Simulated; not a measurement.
# Time against size: R-3 (COD entry) BaTiB2O6, displaced supercell (120 atoms) repeated, support functions

The cell holds 120 atoms: 12 Ba, 12 Ti, 24 B and 72 O. Cell: a = 10.041 Å, b = 10.085 Å, c = 16.384 Å, α = 90.0°, β = 90.0°, γ = 120.4°. It derives from BaTiB2O6 (R-3, COD entry), repeated 2×2×1. R-3 (COD entry) BaTiB2O6 (cell 5.021, 5.021, 16.38, 90, 90, 120), 2 x 2 x 1 conventional cells, xy shear strain -1 %; every coordinate displaced by a Gaussian of 0.03 Å.

Calculated with an electronic-structure code: Kohn-Sham DFT, PBE, PAW (set soft_2), localised support functions (medium); the typed cell is repeated and solved at Γ on 1 × NVIDIA GB200 with 32 threads of Arm Neoverse V2, shared host.

| atoms | wall time divided by the number of SCF cycles (s) | repeats | SCF cycles |
| --- | --- | --- | --- |
| 120 | 0.4508 | 1×1×1 | 13 |
| 480 | 2.107 | 2×2×1 | 14 |
| 1080 | 3.878 | 3×3×1 | 15 |
| 2160 | 13.48 | 3×3×2 | 17 |
| 3840 | ? | ? | ? |

**Question.** Fit a power law of the atom count to the rows given and extrapolate to the withheld row.

Worked fit:

A power law y = A x^b is a line in u = ln x and v = ln y.

```
u = ln x   v = ln y
 4.78749  -0.796800
 6.17379   0.745333
 6.98472    1.35532
 7.67786    2.60095
```

With n = 4: mean u = 6.40596, mean v = 0.976199, Σ(u − ū)² = 4.6260, Σ(u − ū)(v − v̄) = 5.2091. Slope b = 5.2091 / 4.6260 = 1.1260; intercept a = v̄ − b ū = -6.2371.

At the withheld row u = 8.253, v = a + b u = 3.056, and y = exp(v).

Prediction at 3840: 21.25 s. The run gave 27.54 s, so the fit is low by 6.3 s (23 % of the value).

The fitted exponent is 1.1. Between neighbouring rows, the withheld one included, the exponents are 1.1, 0.75, 1.8 and 1.2, so one power law doesn't hold over the range. Among the rows given, the largest relative miss of the fit is at 1080, by 1.2 s (31 %).

Limits: One run a row; fixed overheads weigh on the small cells.

[Logs are printed without paths, hosts, clocks, repeated set-up lines and the standing remarks that a program may print on its own settings, such as how far it seeks lower states.]

[Hosts, paths, dates, database ids (printed as entryN), source tags and the programs' standing remarks are cut or masked in the printed files.]
